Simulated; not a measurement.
# From PBE to G0W0: GaP (F-43m)

Wanted: the gap of GaP (F-43m) with a many-body correction, and the time that it takes.

Program: an electronic-structure code. Level of theory: PBE, then G0W0 on it, plane waves, PAW. Results are calculated unless marked as measured.

**The experiments to reproduce.**

- Gap 2.25 ± 0.04 eV: optical gap from Tauc plot (fundamental, indirect); spectroscopic ellipsometry, Tauc-Lorentz fit and Tauc plot; 300 K; film (GaP layer on Si reference sample) on Si (“Assessment of GaPSb/Si tandem material association properties for photoelectrochemical cells”, 2020, arxiv:2002.02774).

**1. Set-up**

Symmetry: F-43m, No. 216, cubic system. Conventional cell: a = 5.451 Å, b = 5.451 Å, c = 5.451 Å, α = 90.00°, β = 90.00°, γ = 90.00°. Nearest to Ga lie 4 P at 2.36 Å. Nearest to P lie 4 Ga at 2.36 Å. Farther neighbours are not listed.

The cell and positions come from the Crystallography Open Database and are kept as given unless a step says otherwise. The default PAW set here is soft_2. Its files were made with PBE.

**2. The PBE band structure**

Levels along a band path and on the mesh show where this functional puts the band edges.

This step: DFT, PBE, plane waves, PAW.

The input, input.yaml:

```yaml
crystal:
  lattice:
    - [0.0, 2.72525, 2.72525]
    - [2.72525, 0.0, 2.72525]
    - [2.72525, 2.72525, 0.0]
  atoms:
    - { symbol: Ga, position: [0.0, 0.0, 0.0] }
    - { symbol: P, position: [0.25, 0.25, 0.25] }
kpoints:
  mp_grid: { grid: [8, 8, 8] }
  band_path:
    path:
      - [[0.0, 0.0, 0.0], [-0.5, -0.5, 0.0], [-0.375, -0.375, 0.25]]
      - [[-0.375, 0.0, 0.375], [0.0, 0.0, 0.0], [0.0, 0.0, 0.5], [-0.5, -0.25, 0.25], [-0.5, -0.5, 0.0]]
    npoints: 10
hamiltonian:
  xc: pbe
scf:
  occupations: { method: fermi_dirac, width: 0.02 }
  n_extra_bands: 4
output:
  eigenvalues: true
  write_density: true
  write_potential: true
  elf: true
  volumetric_format: npy
```

Command:

```bash
dft run input.yaml --threads 3 --pin off --max-ram 64512MiB --backend cuda --events-out ev --progress --plain --runs-dir out --devices 1 --max-vram 24GiB  # rebuilt from the run's record
```

Numbers of over 12 decimals in the logs are rounded to 6 here.

Output:

```text
scf.n_extra_bands = 4 over 9 filled bands (N_el = 18.0): the run solves 13 bands
GPUs: using 1 of 1 available (devices: 1).
Engine: dft, x86_64-unknown-linux-gnu
Pseudopotentials: kind: paw
Pseudopotential: Ga, paw, valence charge 13, recommended cutoff 420 eV (normal), Ga.paw
Pseudopotential: P, paw, valence charge 5, recommended cutoff 420 eV (normal), P.paw
Functional definition: PBE
  parameter kappa = 0.804
  parameter beta = 0.066725
  exchange = pbe_x(kappa = kappa, mu = beta*pi^2/3)
  correlation = pbe_c(beta = beta)
device memory: the entry about to start is reckoned to put 0.7 GiB on a device that reports 68.8 GiB free (of which the cap on the GPU budget leaves the run 24.0 GiB)
GPU FFT provider: cuFFT
GPU libraries: cuBLAS 13.8.2, cuFFT 12.4.0, cuSOLVER 12.3.4
Crystal: 2 atoms, lattice volume = 40.481 Å³
Basis set: ecut = 420 eV, 749 PW (Γ)
Bands: 13, of which v1, the nominal top of the filled ones, is band 9 counted from 1 (8 counted from 0)
Symmetry: 24 space group operations
Space group: F-43m (ITA 216), of the structure as read, at distance tolerance 3.4e-5 Å
k-points: 29 of 512 (time reversal used)
Non-local potential: Ga, projectors of the file, l = 0: 2, l = 1: 2, l = 2: 3, l = 3: 1
Non-local potential: P, projectors of the file, l = 0: 2, l = 1: 2, l = 2: 2
PAW form: soft (Blöchl's): semilocal exchange-correlation on the pseudo side does not see the compensation charge
PAW one-centre angular grid: Ga, 590 points (default); XC on 64 Gauss nodes
PAW one-centre angular grid: P, 110 points (default); XC on 64 Gauss nodes
Initial density: superposition of atomic densities (neutral atoms: chi_scale 0, normalization atom), corrected by the library's trained network
Initial wavefunctions: pseudopotential atomic-orbital guess
GPU buffer pool allocated for 19683 grid points (all kernels)
GPU transforms: local potential and band sums: pruned to the plane-wave sphere, on 25×25×25
Functional: x = pbe(κ = 0.804, μ = 0.219515), c = pbe(β = 0.066725)
SCF iter   1: F=—  HF=-4539.548861 eV  |F-HF|=—  |Δ(HF+E_count)|=         —  Δρ=1.59e-3  dr2=1.33e-3  ethr=1.77e-3  ⟨swp⟩=6.6  Hψ=2586  notcnv=0
preconditioner: auto → none  [insulator: Δε(μ)=1.630 eV  Ē_g=15.513 eV  σ=0.020 eV  W_gap=1.00  n_scr=14 (ndim 8)  ℏωp=24.8 eV  f_vac=0.011  D(μ)=0.00/eV (n_scr^D=0)  ε∞_Penn≈3.5]
SCF iter   2: F=—  HF=-4539.548032 eV  |F-HF|=—  |Δ(HF+E_count)|=   8.29e-4  Δρ=1.33e-3  dr2=4.72e-4  ethr=7.41e-6  ⟨swp⟩=2.3  Hψ=1000  notcnv=0
SCF iter   3: F=—  HF=-4539.547817 eV  |F-HF|=—  |Δ(HF+E_count)|=   2.15e-4  Δρ=4.46e-4  dr2=5.92e-5  ethr=2.62e-6  ⟨swp⟩=2.0  Hψ=738  notcnv=0
SCF iter   4: F=—  HF=-4539.547885 eV  |F-HF|=—  |Δ(HF+E_count)|=   6.79e-5  Δρ=1.32e-4  dr2=4.50e-6  ethr=3.29e-7  ⟨swp⟩=2.0  Hψ=642  notcnv=0
SCF iter   5: F=—  HF=-4539.547885 eV  |F-HF|=—  |Δ(HF+E_count)|=   2.68e-8  Δρ=3.26e-5  dr2=5.00e-7  ethr=2.50e-8  ⟨swp⟩=2.0  Hψ=637  notcnv=0
SCF iter   6: F=-4539.547886 eV  HF=-4539.547886 eV  |F-HF|=2.78e-8  |Δ(HF+E_count)|=   4.52e-7  Δρ=1.05e-5  dr2=2.88e-8  ethr=5.56e-10  ⟨swp⟩=5.0  Hψ=1579  notcnv=0
SCF 1 converged in 6 iterations: F = -4539.547886 eV  dr2 = 2.88e-8
  greatest PAW one-centre occupation: 0.994 electrons in one spin orbital (limit 2), on the Ga atom at site 0 (counted from 0), in its partial waves of l = 2
device memory: the entry about to start is reckoned to put 0.8 GiB on a device that reports 68.8 GiB free (of which the cap on the GPU budget leaves the run 24.0 GiB)
NSCF: frozen V_eff on 62 k-points, pencils in batches of 32, up to order 60
SCF converged after 6 iterations
Free energy (F): -4539.547886 eV
Harris-Foulkes:  -4539.547886 eV  (|F-HF|=2.78e-8)
Internal energy: -4539.547886 eV  (E = F + TS)
E sigma→0 (E₀):  -4539.547886 eV
Fermi energy:    7.896718 eV
--- Per-component energies (eV) ---
  E_band       = -58.219896
  E_kinetic    = 186.315155
  E_local      = -2200.454253  (includes V_loc(G=0)·N_el)
  E_nonlocal   = 458.831770
  E_hartree    = 1017.548594
  E_xc         = -130.787463
  E_vxc        = -119.039741  (∫ρ·V_xc dr)
  E_paw        = -2558.356641  (= ΣΔE_a)
  E_vpaw       = -418.962690  (= ΣTr[D̂ρ^β])
  E_aug_tail   = -0.000104  (compensation charges beyond the density's cutoff)
  E_ewald      = -1312.644944
  E_smearing   = -0.000000  (= −TS)
  E_closure    = 0.000000  (closes the sum)
  Σ components = -4539.547886   (vs F -4539.547886, Δ=0.00e0)
--- Band table (eV; the first three rows and the last of 29) ---
  k-point 0: bands = [... 5 lower, -5.4064, 7.0860, 7.0860, 7.0860, 8.9143, 10.9710, 10.9710, 10.9710]
  k-point 1: bands = [... 5 lower, -5.2039, 5.4583, 6.8561, 6.8561, 9.5377, 11.3201, 11.3201, 11.5529]
  k-point 2: bands = [... 5 lower, -4.6303, 3.2111, 6.4234, 6.4234, 9.2434, 11.8254, 11.8254, 13.4328]
  k-point 28: bands = [... 5 lower, -2.3485, 0.5382, 3.5112, 3.6661, 11.7870, 11.9484, 13.1883, 13.2302]
```

The job ended after 2.4 s (1 × NVIDIA H100 80GB HBM3 (shared by 3 runs) with 3 threads of AMD EPYC 7R13 (Zen 3), shared host; peak memory 0.93 GiB).

Reading the cycles: dr2 is the Hartree energy of the density residual (eV), the measure of convergence; HF is the Harris–Foulkes estimate of the energy, which meets the free energy F at convergence.

Numbers from this step:

```yaml
filled_bands: 9
gap: 1.603 eV
valence_top_at: Γ
conduction_bottom_at: k = (-0.450, -0.450, 0.000)
least_direct_gap: 1.828 eV
```

Over mesh and path the gap is 1.603 eV, from k = Γ to k = (-0.450, -0.450, 0.000). The least direct gap found is 1.828 eV, at k = Γ. On the 8×8×8 mesh alone the same run gives 1.642 eV, so that mesh misses an edge of PBE: 1.642 − 1.603 = +0.039 eV.

Electronic bands along the path, in eV, zero at the top of the highest nominally filled band:

| point | band 6 | band 7 | band 8 | band 9 | band 10 | band 11 | band 12 | band 13 |
| --- | --- | --- | --- | --- | --- | --- | --- | --- |
| Γ | -12.49 | 0.00 | 0.00 | 0.00 | 1.83 | 3.89 | 3.89 | 3.89 |
| halfway | -11.45 | -3.67 | -1.68 | -1.68 | 2.18 | 3.72 | 6.74 | 6.74 |
| X | -9.53 | -6.75 | -2.68 | -2.68 | 1.65 | 1.82 | 10.58 | 10.58 |
| halfway | -9.51 | -6.70 | -3.24 | -2.57 | 1.85 | 2.75 | 9.51 | 9.66 |
| U | -9.56 | -6.55 | -3.94 | -2.25 | 2.19 | 4.80 | 8.23 | 8.25 |
| jump to K | -9.56 | -6.55 | -3.94 | -2.25 | 2.19 | 4.80 | 8.23 | 8.25 |
| halfway | -11.35 | -4.24 | -2.45 | -0.66 | 3.29 | 4.99 | 5.00 | 5.87 |
| Γ | -12.49 | 0.00 | 0.00 | 0.00 | 1.83 | 3.89 | 3.89 | 3.89 |
| halfway | -11.72 | -3.87 | -0.66 | -0.66 | 2.16 | 4.74 | 4.74 | 6.35 |
| L | -10.43 | -6.63 | -1.12 | -1.12 | 1.67 | 4.71 | 4.71 | 8.28 |
| halfway | -10.02 | -6.42 | -3.19 | -1.93 | 3.46 | 4.30 | 6.45 | 7.91 |
| W | -9.43 | -6.55 | -3.57 | -3.42 | 4.70 | 4.86 | 6.10 | 6.14 |
| halfway | -9.48 | -6.66 | -3.16 | -3.09 | 2.77 | 2.94 | 8.49 | 8.58 |
| X | -9.53 | -6.75 | -2.68 | -2.68 | 1.65 | 1.82 | 10.58 | 10.58 |

The electronic bands as a text plot (rows in eV, shown from -8.0 to 3.9 only):

```
    3.6 |++++  +        +             ++              ++    +
    3.1 |       +            +++++++                 +       +
    2.6 |  ++++  +     +   ++       +     +         +         +
    2.2 | +    +  +++ + +++          +  ++ +++     +          ++
    1.7 |+      ++++++++              ++      +++++            ++
    1.2 |
    0.7 |
    0.2 |*                           ****
   -0.3 | **                     *****  ****
   -0.8 |   *                  **           ****
   -1.3 |  * **              **   ***    *      *****
   -1.8 |   *  **          **    *                 * **
   -2.3 |        ***    ***     * **      *         *  *
   -2.8 |    **     ****       *           *         *  *     ***
   -3.3 |              *         *                    ** *****
   -3.8 |      *        *** ***             *           ****
   -4.3 |       *          *    *
   -4.8 |                      *             *
   -5.3 |        *                            *
   -5.8 |         **         **
   -6.3 |                  **                  **    ****
   -6.8 |           *******                      ****    ********
   -7.3 |
   -7.8 |
         Γ           X  U|K            Γ         L        W     X
```

Electrostatic potential energy in the ac plane of a cell with a along [110], b along [-110] and c along [001] of the cube at fractional y = 0.000, with atoms of Ga and P within 0.2 Å of it. With pseudopotentials it is smooth inside the atoms' cores, unlike the true potential.

Values in eV, 8 rows by 16 columns, each cell a mean:
```
-15 -10   2  -2  -5   2  -5 -14 -15 -10   2  -2  -5   2  -5 -14
  2   4 -10 -46 -51 -23   3   3   2   4 -10 -46 -51 -23   3   3
 10   8  -6 -38 -43 -17   6  10  10   8  -6 -38 -43 -17   6  10
 11  10   8   4   3   7  10  11  11  10   8   4   3   7  10  11
 11  11  11  10  10  11  11  11  11  11  11  10  10  11  11  11
 10  10  11  11  11  11  10  10  10  10  11  11  11  11  10  10
 -3   3   8  10  11   9   5  -2  -3   3   8  10  11   9   5  -2
-15 -12   4   9  10   7  -7 -15 -15 -12   4   9  10   7  -7 -15
```
Columns run along a (7.7 Å; values clipped at the 3rd and 97th percentile), rows up along c (5.5 Å), edges of the conventional cell, whose origin can differ from the input's. Atoms in or near the plane, at fractional coordinates: Ga at (0.50, 0.00), Ga at (0.00, 0.00), P at (0.75, 0.75), P at (0.25, 0.75).

ELF in the ac plane of a cell with a along [110], b along [-110] and c along [001] of the cube at fractional y = 0.000, with atoms of Ga and P within 0.2 Å of it. It is the smooth field of the valence electrons, not physical close to the nuclei.

Ten even steps from '0' (0.01) to '9' (0.88), each cell a mean:
```
0136888742001368887420
1259988973212599889732
2489724996324897249963
2588300797325883007973
1367412675213674126752
0147777763001477777630
0025787631000257876310
0002454310000024543100
0000111000000001110000
0000000000000000000000
1100000001111000000011
2210000012222100000122
2221000122222210001222
0122211222101222112221
1023445431010234454310
```
Columns run along a (7.7 Å), rows up along c (5.5 Å), edges of the conventional cell, whose origin can differ from the input's. Atoms in or near the plane, at fractional coordinates: Ga at (0.50, 0.00), Ga at (0.00, 0.00), P at (0.75, 0.75), P at (0.25, 0.75).

**3. The quasiparticle correction**

G0W0 replaces the xc potential by a self-energy built once from the orbitals of the start. Levels are corrected in the window of bands that the input names, at points of the mesh.

This step: G0W0 on PBE, plane waves, PAW.

input.yaml, the sections that differ from step 2:

```yaml
kpoints:
  mp_grid: { grid: [6, 6, 6] }
scf:
  occupations: { method: fixed }
gw:
  n_empty_bands: 259
  ecut_chi: 200.0
  qp_bands: [v2, c2]
  qp_kpoints: band_edges
  screening: { model: contour_deformation }
# crystal, hamiltonian: as in step 2
# output: removed
```

Output:

```text
GPUs: using 1 of 1 available (devices: 1).
[...]
GPU FFT provider: cuFFT
GPU libraries: cuBLAS 13.8.2, cuFFT 12.4.0, cuSOLVER 12.3.4
Crystal: 2 atoms, lattice volume = 40.481 Å³
Basis set: ecut = 420 eV, 749 PW (Γ)
Bands: 13, of which v1, the nominal top of the filled ones, is band 9 counted from 1 (8 counted from 0)
Symmetry: 24 space group operations
[...]
k-points: 16 of 216 (time reversal used)
[...]
GPU buffer pool allocated for 19683 grid points (all kernels)
[...]
SCF iter   1: F=—  HF=-4539.535097 eV  |F-HF|=—  |Δ(HF+E_count)|=         —  Δρ=1.41e-3  dr2=8.77e-4  ethr=1.77e-3  ⟨swp⟩=4.9  Hψ=1113  notcnv=0  defer=27
[...]
SCF iter   7: F=-4539.534179 eV  HF=-4539.534179 eV  |F-HF|=5.06e-9  |Δ(HF+E_count)|=   8.47e-9  Δρ=5.15e-6  dr2=4.73e-9  ethr=5.56e-10  ⟨swp⟩=6.5  Hψ=977  notcnv=0
SCF 1 converged in 7 iterations: F = -4539.534179 eV  dr2 = 4.73e-9
[...]
NSCF: frozen V_eff on 16 k-points, pencils in batches of 32, up to order 52
the band table was solved once the SCF had ended and its energy, with any forces and stress, was formed, with the checks that follow a solve (1349 applications of the Hamiltonian). They found nothing against the state; the energy, forces and stress were not computed again (output.eigenvalues in the input reference)
[...]
NSCF: frozen V_eff on 16 k-points
G₀W₀ screening: q 1/16
[... further progress lines ...]
[...]
SCF converged after 7 iterations
Free energy (F): -4539.534179 eV
[...]
Internal energy: -4539.534179 eV  (E = F + TS)
E sigma→0 (E₀):  -4539.534179 eV
Fermi energy:    7.092276 eV
[...]
--- Band table (eV; the first three rows and the last of 16) ---
  k-point 0: bands = [... 5 lower, -5.4013, 7.0923, 7.0923, 7.0923, 8.9192, 10.9731, 10.9731, 10.9731]
  k-point 1: bands = [... 5 lower, -5.0450, 4.7047, 6.7210, 6.7210, 9.5048, 11.5213, 11.5213, 12.1169]
  k-point 2: bands = [... 5 lower, -4.0976, 1.8834, 6.1848, 6.1848, 8.9896, 11.8980, 11.8980, 14.6886]
  k-point 15: bands = [... 5 lower, -2.3653, 0.4835, 3.7157, 3.8281, 10.5677, 10.7368, 14.6373, 14.6610]
--- G₀W₀: contour deformation, 7 samples at zero and on the imaginary axis and 2 off it, 216 q-points, 259 empty bands' worth ---
  eigenvalues of the whole cell's RPA ε∞ on this k-mesh (on a slab, of 1 + 4πα/V) = 12.1711, 12.1711, 12.1711; static W/v taken at q = 0 is 0.082162
  bands read: the sum over 268 bands ends inside a degenerate multiplet in 2 slots, whose members it reads at an even weight; the widest, k=0: bands 268 to 269 (counted from 1) at 1/2 each
  gw.qp_kpoints: band_edges: 9 of 16 stored k-points solved, in 1 pass; an edge of the gap read off the rows below is read off those points alone
    valence top: of the k-points left out ik 8 came nearest to being solved in a further pass, in band 9 (counted from 1, as in the quasiparticle table): it holds the edge there only if its correction is more favourable than any solved in that band by at least 0.513 eV; those differ by 0.093 eV
    conduction bottom: of the k-points left out ik 11 came nearest to being solved in a further pass, in band 10 (counted from 1, as in the quasiparticle table): it holds the edge there only if its correction is more favourable than any solved in that band by at least 0.855 eV; those differ by 0.242 eV
    ik  band        ε_KS         Σx   Σc(E_QP)       V_xc       Z   E_QP_lin       E_QP  E_QP is
     0     8      7.0923   -17.1451     1.0944   -15.3974  0.7649     6.4342     6.4389  root
     0     9      7.0923   -17.1451     1.0944   -15.3974  0.7649     6.4342     6.4389  root
     0    10      8.9192   -10.7830    -4.3416   -15.2486  0.7778     9.0433     9.0431  root
     0    11     10.9731    -7.4617    -4.4663   -12.0235  0.7730    11.0687    11.0685  root
     1     8      6.7210   -16.8281     1.1861   -14.9763  0.7636     6.0500     6.0552  root
     1     9      6.7210   -16.8281     1.1861   -14.9763  0.7636     6.0500     6.0552  root
     1    10      9.5048    -9.4840    -4.3125   -13.9025  0.7768     9.6109     9.6107  root
     1    11     11.5213    -7.5906    -4.6413   -12.3376  0.7652    11.6271    11.6269  root
     2     8      6.1848   -16.6317     1.3965   -14.5426  0.7603     5.4858     5.4922  root
     2     9      6.1848   -16.6317     1.3965   -14.5426  0.7603     5.4858     5.4922  root
     2    10      8.9896    -9.2685    -4.1347   -13.4708  0.7816     9.0573     9.0573  root
     2    11     11.8980    -7.2183    -4.7358   -12.0522  0.7619    11.9963    11.9961  root
     3     8      5.9730   -16.5940     1.4876   -14.4026  0.7586     5.2624     5.2692  root
     3     9      5.9730   -16.5940     1.4876   -14.4026  0.7586     5.2624     5.2692  root
     3    10      8.7633    -9.3798    -4.0654   -13.5010  0.7827     8.8191     8.8191  root
     3    11     11.8024    -7.0118    -4.6711   -11.7684  0.7652    11.8880    11.8878  root
     4     8      6.0899   -16.3881     1.3789   -14.3217  0.7603     5.3961     5.4024  root
     4     9      6.0899   -16.3881     1.3789   -14.3217  0.7603     5.3961     5.4024  root
     4    10      9.8643    -7.9599    -4.2282   -12.2552  0.7785     9.9315     9.9314  root
     4    11     10.8926    -9.2876    -4.5529   -13.9029  0.7670    10.9551    10.9550  root
     6     8      4.5263   -16.0512     1.8829   -13.4562  0.7450     3.8043     3.8142  root
     6     9      5.4665   -16.3118     1.6577   -13.9347  0.7546     4.7392     4.7471  root
     6    10      9.8277    -8.5900    -4.2174   -12.8515  0.7778     9.8719     9.8718  root
     6    11     11.7675    -7.4906    -4.7528   -12.3093  0.7598    11.8335    11.8334  root
     9     8      4.8666   -16.0922     1.8974   -13.4593  0.7480     4.1214     4.1312  root
     9     9      4.8666   -16.0922     1.8974   -13.4593  0.7480     4.1214     4.1312  root
     9    10      8.8481    -7.5170    -3.8791   -11.3544  0.7882     8.8065     8.8064  root
     9    11     10.0046    -7.3078    -4.2435   -11.5380  0.7809     9.9913     9.9913  root
    10     8      3.7811   -15.5803     2.2834   -12.5591  0.7321     3.0297     3.0434  root
    10     9      4.7122   -16.0799     1.9665   -13.3726  0.7458     3.9612     3.9714  root
    10    10      9.1476    -7.4462    -3.9640   -11.3657  0.7870     9.1032     9.1031  root
    10    11     10.6294    -7.6555    -4.4176   -12.0934  0.7722    10.6498    10.6498  root
    12     8      4.4071   -16.0064     2.0946   -13.1652  0.7416     3.6493     3.6606  root
    12     9      4.4071   -16.0064     2.0946   -13.1652  0.7416     3.6493     3.6606  root
    12    10      8.7432    -6.9016    -3.8046   -10.5886  0.7926     8.6258     8.6256  root
    12    11      8.9127    -7.9321    -3.9682   -11.8951  0.7849     8.9075     8.9075  root
```

Run time: 12 s. Hardware: 1 × NVIDIA H100 80GB HBM3 (shared by 3 runs) with 3 threads; peak memory 1.3 GiB.

This step gave:

```yaml
bands_summed: 268
rpa_eps_infinity_on_this_mesh_eigenvalues: 12.17, 12.17, 12.17
plane_waves_in_the_screening_matrix: 259
q_points_in_the_mesh: 216
g0w0_gap_over_the_corrected_points: 2.187 eV
k_of_the_valence_top: 0, 0, 0
k_of_the_conduction_bottom: 0, -0.5, -0.5
starting_gap_on_the_mesh: 1.651 eV
z_at_the_valence_top: 0.7649
z_at_the_conduction_bottom: 0.7926
least_direct_g0w0_gap_over_the_corrected_points: 2.604 eV
```

Over 9 of 16 irreducible mesh points the G0W0 gap is 2.187 eV, from k = Γ to k = (0.000, -0.500, -0.500). The PBE gap of this run on the mesh is 1.651 eV. The two states that bound the G0W0 gap lie that far apart at the start, so the correction of the gap is 2.187 − 1.651 = +0.536 eV. The start of this run differs from the step before in mesh (8×8×8 and 6×6×6).

Labels follow the order of the start: v1 is the top filled band, c1 the lowest empty one; levels that stay degenerate share a row, the window can cut a multiplet, doubted levels are not marked in this list, bands outside the window were not corrected, and the list may be a part of the corrected levels. Levels before and after the correction, in eV, zero at the valence-band top of each column:

|  | conduction bottom | valence top |
| --- | --- | --- |
| Kohn-Sham | 1.65 | 0.00 |
| G0W0 | 2.19 | 0.00 |

|  | level | occupation | energy (eV) |
| --- | --- | --- | --- |
| Kohn-Sham | Γ v2-v1 | 2 | 0.000 |
| Kohn-Sham | Γ c1 | 0 | 1.827 |
| Kohn-Sham | Γ c2 | 0 | 3.881 |
| Kohn-Sham | (0 -0.5 -0.5) v2-v1 | 2 | -2.685 |
| Kohn-Sham | (0 -0.5 -0.5) c1 | 0 | 1.651 |
| Kohn-Sham | (0 -0.5 -0.5) c2 | 0 | 1.820 |
| G0W0 | Γ v2-v1 | 2 | 0.000 |
| G0W0 | Γ c1 | 0 | 2.604 |
| G0W0 | Γ c2 | 0 | 4.630 |
| G0W0 | (0 -0.5 -0.5) v2-v1 | 2 | -2.778 |
| G0W0 | (0 -0.5 -0.5) c1 | 0 | 2.187 |
| G0W0 | (0 -0.5 -0.5) c2 | 0 | 2.469 |

The parts of the quasiparticle energy for the two states that bound the G0W0 gap, in eV on the run's own scale (QP = start + Σx + Σc − Vxc, with Σc at the quasiparticle energy):

| edge | k | band | start | Σx | Σc | Vxc | Z | QP |
| --- | --- | --- | --- | --- | --- | --- | --- | --- |
| valence top | Γ | 8 | 7.092 | −17.145 | 1.094 | −15.397 | 0.765 | 6.439 |
| conduction bottom | (0.000, -0.500, -0.500) | 10 | 8.743 | −6.902 | −3.805 | −10.589 | 0.793 | 8.626 |

(Continued in part 2 of 2.)

[Paths, hosts, dates, memory and timing lines, banners, echoed tables and standing remarks are left out of the program output.]

[Logs are printed without paths, hosts, clocks, repeated set-up lines and the standing remarks that a program may print on its own settings, such as how far it seeks lower states.]

[Runs of the session that timed out or met a known fault of the program may be left out.]

[Cells called generated may have been cut or substituted from an entry of the Crystallography Open Database or the Materials Project.]

[Hosts, paths, dates, database ids (printed as entryN), source tags and the programs' standing remarks are cut or masked in the printed files.]

[Where an RPA ε∞ is given, it is that of the G0W0 mesh and is not shown converged in it. Names of k-points follow the symmetry that the program found, which can be lower than the space group named. Band edges on a path are those of the sampled points; other points can move an edge, and change direct to indirect where valleys lie close.]

[Hybrid gaps are those of their k-mesh and are not shown converged in it.]
